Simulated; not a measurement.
Rows from a G0W0 calculation on GeSe (Pnma) (G0W0 on PBE (exact-exchange fraction 0.5), plane waves, PAW; PAW set soft_1; 2×4×4 mesh, 753 empty bands, screening to 150 eV, PAW set soft_1 files), in eV. Spin-orbit coupling is left out.

The database entry behind the starting cell differs from later determinations by our own check (about 0.3 % short), so it need not match the best structure at ambient conditions.

| row | k | band | start | Σx | Σc at the solution | Vxc |
| --- | --- | --- | --- | --- | --- | --- |
| A | Γ | c2 | 12.507 | -6.901 | -3.742 | -9.803 |
| B | Γ | v1 | 7.173 | -16.618 | 0.764 | -16.471 |
| C | Γ | v2 | 6.143 | -16.390 | 1.134 | -15.991 |
| D | Γ | c1 | 10.331 | -8.092 | -3.350 | -10.712 |

Q: Work out each quasiparticle level and how far it moved.

The quasiparticle equation reads E = start + Σx + Σc(E) − Vxc.

| row | E (eV) | shift (eV) |
| --- | --- | --- |
| A | 11.667 | −0.840 |
| B | 7.789 | +0.617 |
| C | 6.877 | +0.735 |
| D | 9.601 | −0.730 |

The gap over the computed points goes from 3.16 eV to 1.81 eV.

Limits: not at the basis limit; no spin-orbit coupling; coarse k mesh.

The run (G0W0, PBEh, GeSe, 8 atoms, k-mesh 2×4×4, cutoff 420 eV, 753 empty bands, screening cutoff 150 eV, contour deformation) took 3.7 min on 1 × NVIDIA H100 80GB HBM3 (shared by up to 6 runs) with 3 threads of AMD EPYC 7R13 (Zen 3), shared host.

[Runs of the session that timed out or met a known fault of the program may be left out.]

[Cells called generated may have been cut or substituted from an entry of the Crystallography Open Database or the Materials Project.]

[Hosts, paths, dates, database ids (printed as entryN), source tags and the programs' standing remarks are cut or masked in the printed files.]
